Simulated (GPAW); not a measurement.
BN (P6_3mc), treated twice.

The database entry behind the starting cell has ideal inner coordinates that were not refined, so it need not match the best structure at ambient conditions.

```
B N
1.0
     2.53600    0.00000    0.00000
    -1.26800    2.19624    0.00000
     0.00000    0.00000    4.19900
B N
2 2
Direct
  0.66667 0.33333 0.00000
  0.33333 0.66667 0.50000
  0.66667 0.33333 0.37500
  0.33333 0.66667 0.87500
```

The cell and positions come from the Crystallography Open Database and are kept as given unless a step says otherwise. This is not the form that BN usually takes at ambient conditions.

The first (GPAW, G0W0 on PBE, PAW, 6×6×4 mesh, 49 bands, screening to 96 eV, Godby-Needs plasmon pole) moved the gap on the mesh from 5.18 eV to 6.43 eV.

What gap does the second give (GPAW, one-shot PBE0 on PBE, PAW, 6×6×4 mesh, static)?

7.23 eV, that is +0.80 eV from the first. A hybrid holds a fixed share of exchange, and no screening is computed.

The 6×6×4 mesh is coarse for this cell, which bears on the long-range parts of exchange and screening.

Measured cost of this study's runs, whether or not they are used above (GPAW, BN, 4 atoms, cutoff 600 eV), all on 4 MPI ranks of Arm Neoverse V2, shared host:

| run | level | k-mesh | bands | screening cutoff | frequencies | wall time |
| --- | --- | --- | --- | --- | --- | --- |
| SCF | PBE | 9×9×6 | – | – | – | 5 s |
| states at fixed density | PBE | 6×6×4 | 117 | – | – | 6.2 s |
| G0W0 | PBE | 6×6×4 | 49 | 96 eV | plasmon pole | 21 s |
| hybrid levels | PBE0 on PBE | 6×6×4 | – | – | – | 3.1 s |

Each time is that of one step. Some steps read the files of earlier runs, which need not all be listed here.

[Paths, hosts, dates, memory and timing lines, banners, echoed tables and standing remarks are left out of the program output.]

[Logs are printed without paths, hosts, clocks, repeated set-up lines and the standing remarks that a program may print on its own settings, such as how far it seeks lower states.]

[Runs of the session that timed out or met a known fault of the program may be left out.]

[Hosts, paths, dates, database ids (printed as entryN), source tags and the programs' standing remarks are cut or masked in the printed files.]
